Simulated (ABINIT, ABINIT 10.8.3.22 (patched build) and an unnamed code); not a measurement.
# Excitons of BN (P6_3mc): kernels and approximations

Aim: the absorption spectrum of BN (P6_3mc) with electron-hole interaction, and what each part of the kernel does.

Main program and level: ABINIT 10.8.3.22 (patched build) and the unnamed code; PBEsol and many-body steps on it, plane waves.

Report form: the programs' logs are mostly left out.

The database entry behind the starting cell has ideal inner coordinates that were not refined, so it need not match the best structure at ambient conditions.

**1. The starting structure**

The structure is hexagonal, space group P6_3mc (No. 186). Conventional cell: a = 2.536 Å, b = 2.536 Å, c = 4.199 Å, α = 90.00°, β = 90.00°, γ = 120.00°. B has 4 N at 1.56 to 1.57 Å nearest. N has 4 B at 1.56 to 1.57 Å nearest. Farther neighbours and most contacts between anions are not listed.

The cell and positions come from the Crystallography Open Database and are kept as given unless a step says otherwise. This is not the form that BN usually takes at ambient conditions.

**2. Empty states on the mesh, 3×3×2 mesh, 23 bands**

This step: ABINIT 10.8.3.22 (patched build); DFT, PBEsol, plane waves, norm-conserving pseudopotentials.

The sums over transitions need many empty states on a uniform mesh; this step solves for them.

The input, run.abi:

```
acell 3*1.0 Angstrom
rprim 
  2.536000000002 -0.000000000000 0.000000000000
  -1.268000000000 2.196240423999 0.000000000000
  0.000000000000 0.000000000000 4.199000000000
ntypat 2
znucl 5 7
natom 4
typat 1 1 2 2
xred 
  0.666666666667 0.333333333333 0.000000000000
  0.333333333333 0.666666666667 0.500000000000
  0.666666666667 0.333333333333 0.375000000000
  0.333333333333 0.666666666667 0.875000000000
pp_dirpath "pseudos"
pseudos "B.upf, N.upf"
ecut 36
ngkpt 3 3 2
nshiftk 1
shiftk 0 0 0
kptopt 1
chksymbreak 0
iscf -2
irdden 1
istwfk *1
nband 23
nbdbuf 4
tolwfr 1e-09
nstep 60
prtvol 0
indata_prefix "in"
outdata_prefix "out"
tmpdata_prefix "tmp"
```

On the command line:

```bash
abinit run.abi > log
```

On 1 MPI rank of Arm Neoverse V2, shared host.

Numbers from this step:

| Item | Value |
| --- | --- |
| gap | 5.041 eV |
| k of the valence top | 0, 0, 0 |
| k of the conduction bottom | 0.3333, 0.3333, 0 |
| least direct gap | 8.446 eV |
| k points computed | 6 |
| lowest point of the top converged band, above the valence top | 20.93 eV |

On this mesh the gap is 5.041 eV.

The density comes from a self-consistent run that is not shown.

**3. Screening, 3×3×2 mesh, 19 bands, screening to 98 eV**

The RPA dielectric matrix is built and inverted for each q.

This step: RPA screening on PBEsol, plane waves, norm-conserving pseudopotentials.

Edit run.abi of step 2 so:

```diff
@@ -22,10 +22,11 @@
 chksymbreak 0
-iscf -2
-irdden 1
 istwfk *1
-nband 23
-nbdbuf 4
-tolwfr 1e-09
-nstep 60
-prtvol 0
+occopt 1
+irdwfk 1
+optdriver 3
+nband 19
+ecuteps 3.6
+inclvkb 2
+awtr 1
+symchi 1
 indata_prefix "in"
```

On the command line:

```bash
abinit run.abi > log
```

Hardware: 1 MPI rank.

This step gave:

```yaml
eps_infinity_with_local_fields_on_this_mesh_along_the_program_s_q_direction: 5.193
the_same_without_local_fields: 5.412
plasma_frequency: 30.71 eV
plane_waves_in_the_screening_matrix: 43
```

Local fields lower ε∞ by 4 %. On a Γ-centred mesh this coarse the value itself is usually too large, while a short band sum pulls it down.

**4. Self-energy, 3×3×2 mesh, 19 bands, screening to 98 eV**

The self-energy is evaluated for the states that the input lists, and the levels follow from it, in one-shot runs by the linearised quasiparticle equation.

This step: G0W0 on PBEsol, plane waves, norm-conserving pseudopotentials.

Edit run.abi of step 3 so:

```diff
@@ -25,8 +25,17 @@
 irdwfk 1
-optdriver 3
+optdriver 4
 nband 19
+gwcalctyp 0
+ecutsigx 36
+symsigma 1
+nkptgw 2
+kptgw 
+  0.0000000000 0.0000000000 0.0000000000
+  0.3333333333 0.3333333333 0.0000000000
+bdgw 
+  7 10
+  7 11
 ecuteps 3.6
-inclvkb 2
-awtr 1
-symchi 1
+irdscr 1
+ppmodel 1
 indata_prefix "in"
```

On the command line:

```bash
abinit run.abi > log
```

Numbers from this step:

* G0W0 gap on the points computed: 6.779 eV
* starting gap on the mesh: 5.041 eV
* k of the valence top: 0, 0, 0
* k of the conduction bottom: 0.3333, 0.3333, 0
* least direct G0W0 gap on the computed points: 10.79 eV

The gap on the mesh goes from 5.04 eV to 6.78 eV, a correction of +1.74 eV.

The gap opens by 1.738 eV; the next steps shift the empty bands rigidly by 1.738 eV. The least direct G0W0 gap is 10.790 eV, so this shift leaves the direct transitions −0.61 eV off.

**5. Excitons**

Light makes an electron and a hole together. The Bethe-Salpeter equation adds their screened attraction and their exchange, in a window of bands around the gap.

This step: Bethe-Salpeter equation on PBEsol with a scissors shift, plane waves, norm-conserving pseudopotentials.

Edit run.abi of step 4 so:

```diff
@@ -25,17 +25,17 @@
 irdwfk 1
-optdriver 4
-nband 19
-gwcalctyp 0
-ecutsigx 36
-symsigma 1
-nkptgw 2
-kptgw 
-  0.0000000000 0.0000000000 0.0000000000
-  0.3333333333 0.3333333333 0.0000000000
-bdgw 
-  7 10
-  7 11
+optdriver 99
+bs_calctype 1
+mbpt_sciss 1.738 eV
+bs_loband 4
+nband 14
+bs_exchange_term 1
+bs_coulomb_term 11
+bs_coupling 0
+bs_algorithm 1
+bs_freq_mesh 0 16 0.1 eV
+zcut 0.15 eV
 ecuteps 3.6
+ecutwfn 18
+inclvkb 2
 irdscr 1
-ppmodel 1
 indata_prefix "in"
```

On the command line:

```bash
abinit run.abi > log
```

Hardware: 1 MPI rank.

This step gave:

| Quantity | Value |
| --- | --- |
| direct gap of the transition levels | 10.18 eV |
| transitions in the window | 540 |
| first strong exciton (over a fiftieth of the strongest listed) | 9.258 eV |
| lowest state | 8.948 eV |
| binding of the lowest state below the direct gap | 1.236 eV |
| Coulomb term of one mesh cell | 1.051 eV |

The binding is 1.2 times the screened Coulomb term of one mesh cell (1.05 eV), so it is not shown settled.

The lowest state lies at 8.948 eV, 1.236 eV under the direct gap.

Lines within 3 meV are set at the lowest of them, and the highest group, which the list may cut short, is left out. Lines of the exciton spectrum (strongest = 100):

| position (eV) | lines merged | oscillator strength, relative |
| --- | --- | --- |
| 8.948 | 1 | 0.0 |
| 8.982 | 1 | 0.0 |
| 8.986 | 1 | 0.0 |
| 9.258 | 1 | 47 |
| 9.341 | 2 | 0.1 |
| 9.365 | 2 | 2.3 |
| 9.436 | 1 | 0.0 |
| 9.462 | 2 | 39 |
| 9.533 | 1 | 14 |
| 9.536 | 1 | 14 |
| 9.558 | 1 | 0.0 |
| 9.620 | 1 | 100 |

The ε₂ has structure finer than the step of the table below, so its rows give means over 0.5 eV, whole bins alone (the curve runs from 0 to 15.9 eV). Peaks (eV: height): BSE 10.40: 70.3, 11.40: 20.9; no electron-hole interaction 12.30: 42.9, 13.00: 26.1, 14.10: 13.6; Kohn-Sham, no shift 10.50: 43.0, 11.20: 25.8, 12.40: 14.0, 14.20: 13.2.

Mean over the three Cartesian directions of q; broadening 0.15 eV; transition window only. Limits: finite bands, cutoff and mesh; coarse k mesh; exciton not shown settled in the k mesh. Table of ε₂ by photon energy; means over each step:

| photon energy (eV) | BSE | no electron-hole interaction | Kohn-Sham, no shift |
| --- | --- | --- | --- |
| 0.5 | 0.00531 | 0.00299 | 0.00462 |
| 1.0 | 0.0107 | 0.00603 | 0.00935 |
| 1.5 | 0.0165 | 0.00919 | 0.0143 |
| 2.0 | 0.0226 | 0.0125 | 0.0197 |
| 2.5 | 0.0295 | 0.0161 | 0.0256 |
| 3.0 | 0.0373 | 0.0200 | 0.0322 |
| 3.5 | 0.0463 | 0.0244 | 0.0399 |
| 4.0 | 0.0571 | 0.0293 | 0.0490 |
| 4.5 | 0.0703 | 0.0349 | 0.0600 |
| 5.0 | 0.0869 | 0.0415 | 0.0738 |
| 5.5 | 0.108 | 0.0494 | 0.0916 |
| 6.0 | 0.137 | 0.0590 | 0.116 |
| 6.5 | 0.177 | 0.0710 | 0.150 |
| 7.0 | 0.237 | 0.0864 | 0.203 |
| 7.5 | 0.333 | 0.107 | 0.300 |
| 8.0 | 0.506 | 0.135 | 0.602 |
| 8.5 | 0.909 | 0.177 | 2.36 |
| 9.0 | 3.00 | 0.248 | 3.14 |
| 9.5 | 9.44 | 0.404 | 1.78 |
| 10.0 | 13.1 | 1.25 | 5.19 |
| 10.5 | 46.7 | 3.63 | 29.4 |
| 11.0 | 12.7 | 1.82 | 20.0 |
| 11.5 | 15.2 | 2.64 | 20.0 |
| 12.0 | 8.89 | 17.0 | 9.26 |
| 12.5 | 5.07 | 25.9 | 9.83 |
| 13.0 | 7.17 | 22.9 | 4.65 |
| 13.5 | 2.79 | 12.1 | 6.59 |
| 14.0 | 3.53 | 11.0 | 8.18 |
| 14.5 | 4.04 | 5.24 | 7.05 |
| 15.0 | 3.14 | 5.89 | 6.50 |
| 15.5 | 2.65 | 6.83 | 1.66 |

**6. Triplet (no exchange term)**

Edit run.abi of step 5 so:

```diff
@@ -29,4 +29,4 @@
 bs_loband 4
-nband 14
-bs_exchange_term 1
+nband 10
+bs_exchange_term 0
 bs_coulomb_term 11
@@ -34,3 +34,3 @@
 bs_algorithm 1
-bs_freq_mesh 0 16 0.1 eV
+bs_freq_mesh 0 14 0.1 eV
 zcut 0.15 eV
```

On the command line:

```bash
abinit run.abi > log
```

The lowest triplet lies at 9.038 eV; without spin-orbit coupling triplets are dark, so no spectrum is read. It stands above the singlet of this mesh, which can only come from a narrower window.

**7. Beyond Tamm-Dancoff**

Edit run.abi of step 6 so:

```diff
@@ -30,5 +30,5 @@
 nband 10
-bs_exchange_term 0
+bs_exchange_term 1
 bs_coulomb_term 11
-bs_coupling 0
+bs_coupling 1
 bs_algorithm 1
```

On the command line:

```bash
abinit run.abi > log
```

Numbers from this step:

```
direct gap of the transition levels              : 10.18 eV
transitions in the window                        : 180
lowest state                                     : 9.04 eV
binding of the lowest state below the direct gap : 1.144 eV
Coulomb term of one mesh cell                    : 1.051 eV
```

The binding is 1.1 times the screened Coulomb term of one mesh cell (1.05 eV), so it is not shown settled.

The lowest state lies at 9.040 eV, 1.144 eV under the direct gap.

The ε₂ has structure finer than the step of the table below, so its rows give means over 0.5 eV, whole bins alone (the curve runs from 0 to 13.9 eV). Peaks (eV: height): BSE 10.70: 50.8; no electron-hole interaction 12.30: 41.7, 13.20: 22.2; Kohn-Sham, no shift 10.50: 42.1, 11.50: 21.2, 12.40: 10.2.

Mean over the three Cartesian directions of q; broadening 0.15 eV; transition window only. Limits: finite bands, cutoff and mesh; coarse k mesh; exciton not shown settled in the k mesh. Table of ε₂ by photon energy; means over each step:

| photon energy (eV) | BSE | no electron-hole interaction | Kohn-Sham, no shift |
| --- | --- | --- | --- |
| 0.5 | 0.00301 | 0.00200 | 0.00314 |
| 1.0 | 0.00607 | 0.00404 | 0.00635 |
| 1.5 | 0.00933 | 0.00616 | 0.00971 |
| 2.0 | 0.0128 | 0.00839 | 0.0133 |
| 2.5 | 0.0166 | 0.0108 | 0.0174 |
| 3.0 | 0.0210 | 0.0134 | 0.0219 |
| 3.5 | 0.0260 | 0.0164 | 0.0272 |
| 4.0 | 0.0319 | 0.0197 | 0.0335 |
| 4.5 | 0.0391 | 0.0236 | 0.0412 |
| 5.0 | 0.0480 | 0.0282 | 0.0508 |
| 5.5 | 0.0594 | 0.0336 | 0.0632 |
| 6.0 | 0.0744 | 0.0403 | 0.0798 |
| 6.5 | 0.0948 | 0.0486 | 0.103 |
| 7.0 | 0.124 | 0.0593 | 0.139 |
| 7.5 | 0.169 | 0.0736 | 0.203 |
| 8.0 | 0.244 | 0.0932 | 0.408 |
| 8.5 | 0.398 | 0.122 | 1.35 |
| 9.0 | 1.06 | 0.169 | 0.973 |
| 9.5 | 2.55 | 0.271 | 1.36 |
| 10.0 | 3.38 | 0.860 | 4.79 |
| 10.5 | 25.9 | 1.30 | 28.3 |
| 11.0 | 17.8 | 0.976 | 13.9 |
| 11.5 | 11.5 | 2.29 | 15.9 |
| 12.0 | 7.47 | 16.4 | 4.22 |
| 12.5 | 3.64 | 22.8 | 6.72 |
| 13.0 | 3.31 | 16.4 | 1.52 |
| 13.5 | 2.36 | 8.14 | 0.943 |

**8. RPA with local fields (no direct term)**

Edit run.abi of step 7 so:

```diff
@@ -29,8 +29,8 @@
 bs_loband 4
-nband 10
+nband 14
 bs_exchange_term 1
-bs_coulomb_term 11
-bs_coupling 1
-bs_algorithm 1
-bs_freq_mesh 0 14 0.1 eV
+bs_coulomb_term 0
+bs_coupling 0
+bs_algorithm 2
+bs_freq_mesh 0 16 0.1 eV
 zcut 0.15 eV
@@ -40,2 +40,4 @@
 irdscr 1
+bs_haydock_niter 300
+bs_haydock_tol -0.02 0
 indata_prefix "in"
```

On the command line:

```bash
abinit run.abi > log
```

Numbers from this step:

- direct gap of the transition levels: 10.18 eV
- transitions in the window: 540

**9. Dielectric constant by perturbation theory**

This step: unnamed code; DFT, PBEsol, linear response to an electric field, plane waves, PAW.

ε∞ sets how strongly the crystal screens. Perturbation theory gives it with local fields and without a sum over empty bands.

The input, input.yaml:

```yaml
crystal:
  lattice:
    - [2.536, 0.0, 0.0]
    - [-1.268, 2.196240424, 0.0]
    - [0.0, 0.0, 4.199]
  atoms:
    - { symbol: B, position: [0.6666666667, 0.3333333333, 0.0] }
    - { symbol: B, position: [0.3333333333, 0.6666666667, 0.5] }
    - { symbol: "N", position: [0.6666666667, 0.3333333333, 0.375] }
    - { symbol: "N", position: [0.3333333333, 0.6666666667, 0.875] }
kpoints:
  mp_grid: { grid: [9, 9, 6] }
hamiltonian:
  xc: pbesol
scf:
  occupations: { method: fixed }
dielectric: {}
```

On the command line:

```bash
dft run input.yaml --threads 1 --pin off --max-ram 1382MiB --backend cpu --events-out ev --progress --plain --runs-dir out
```

It took 31 s on 1 thread; peak memory 0.43 GiB.

The field response gives a mean ε∞ of 4.64, which the model screening below takes as its input.

**10. Model screening**

This step: ABINIT 10.8.3.22 (patched build); Bethe-Salpeter equation on PBEsol with a scissors shift, plane waves, norm-conserving pseudopotentials.

Edit run.abi of step 8 so:

```diff
@@ -31,3 +31,3 @@
 bs_exchange_term 1
-bs_coulomb_term 0
+bs_coulomb_term 21
 bs_coupling 0
@@ -39,3 +39,4 @@
 inclvkb 2
-irdscr 1
+mdf_epsinf 4.64
+irdden 1
 bs_haydock_niter 300
```

On the command line:

```bash
abinit run.abi > log
```

Numbers from this step:

| Property | Result |
| --- | --- |
| direct gap of the transition levels | 10.18 eV |
| transitions in the window | 540 |
| Coulomb term of one mesh cell | 1.176 eV |

**11. Empty states on the mesh, 6×6×4 mesh, 24 bands**

This step: DFT, PBEsol, plane waves, norm-conserving pseudopotentials.

The input, run.abi:

```
acell 3*1.0 Angstrom
rprim 
  2.536000000002 -0.000000000000 0.000000000000
  -1.268000000000 2.196240423999 0.000000000000
  0.000000000000 0.000000000000 4.199000000000
ntypat 2
znucl 5 7
natom 4
typat 1 1 2 2
xred 
  0.666666666667 0.333333333333 0.000000000000
  0.333333333333 0.666666666667 0.500000000000
  0.666666666667 0.333333333333 0.375000000000
  0.333333333333 0.666666666667 0.875000000000
pp_dirpath "pseudos"
pseudos "B.upf, N.upf"
ecut 36
ngkpt 6 6 4
nshiftk 1
shiftk 0.11 0.21 0.31
kptopt 3
chksymbreak 0
iscf -2
irdden 1
istwfk *1
nband 24
nbdbuf 4
tolwfr 1e-09
nstep 60
prtvol 0
indata_prefix "in"
outdata_prefix "out"
tmpdata_prefix "tmp"
```

On the command line:

```bash
abinit run.abi > log
```

Hardware: 1 MPI rank.

Numbers from this step:

```yaml
gap: 5.434 eV
k_of_the_valence_top: 0.0183, 0.035, 0.0775
k_of_the_conduction_bottom: -0.315, -0.2983, 0.0775
least_direct_gap: 8.387 eV
k_points_computed: 144
lowest_point_of_the_top_converged_band_above_the_valence_top: 21.91 eV
```

On this mesh the gap is 5.434 eV.

**12. Denser, shifted k mesh (6×6×4)**

This step: Bethe-Salpeter equation on PBEsol with a scissors shift, plane waves, norm-conserving pseudopotentials.

Edit run.abi of step 11 so:

```diff
@@ -22,10 +22,23 @@
 chksymbreak 0
-iscf -2
+istwfk *1
+occopt 1
+irdwfk 1
+optdriver 99
+bs_calctype 1
+mbpt_sciss 1.738 eV
+bs_loband 4
+nband 12
+bs_exchange_term 1
+bs_coulomb_term 21
+bs_coupling 0
+bs_algorithm 2
+bs_freq_mesh 0 16 0.1 eV
+zcut 0.15 eV
+ecuteps 3
+ecutwfn 18
+inclvkb 2
+mdf_epsinf 4.64
 irdden 1
-istwfk *1
-nband 24
-nbdbuf 4
-tolwfr 1e-09
-nstep 60
-prtvol 0
+bs_haydock_niter 300
+bs_haydock_tol -0.02 0
 indata_prefix "in"
```

On the command line:

```bash
abinit run.abi > log
```

Numbers from this step:

```
direct gap of the transition levels : 10.12 eV
transitions in the window           : 2880
Coulomb term of one mesh cell       : 0.5881 eV
```

(Part 1 of 2 ends here.)

[Paths, hosts, dates, memory and timing lines, banners, echoed tables and standing remarks are left out of the program output.]

[Logs are printed without paths, hosts, clocks, repeated set-up lines and the standing remarks that a program may print on its own settings, such as how far it seeks lower states.]

[Runs of the session that timed out or met a known fault of the program may be left out.]

[Hosts, paths, dates, database ids (printed as entryN), source tags and the programs' standing remarks are cut or masked in the printed files.]

[G0W0 gaps are taken among the corrected bands and points alone; a level outside them can change the order at an edge.]

[Where the unnamed code stands beside ABINIT at settings called matched, ABINIT's density can come from a denser mesh and the files from another edition; pairs whose starting gaps differed by over 0.03 eV were left out, so agreement reads better than it is.]
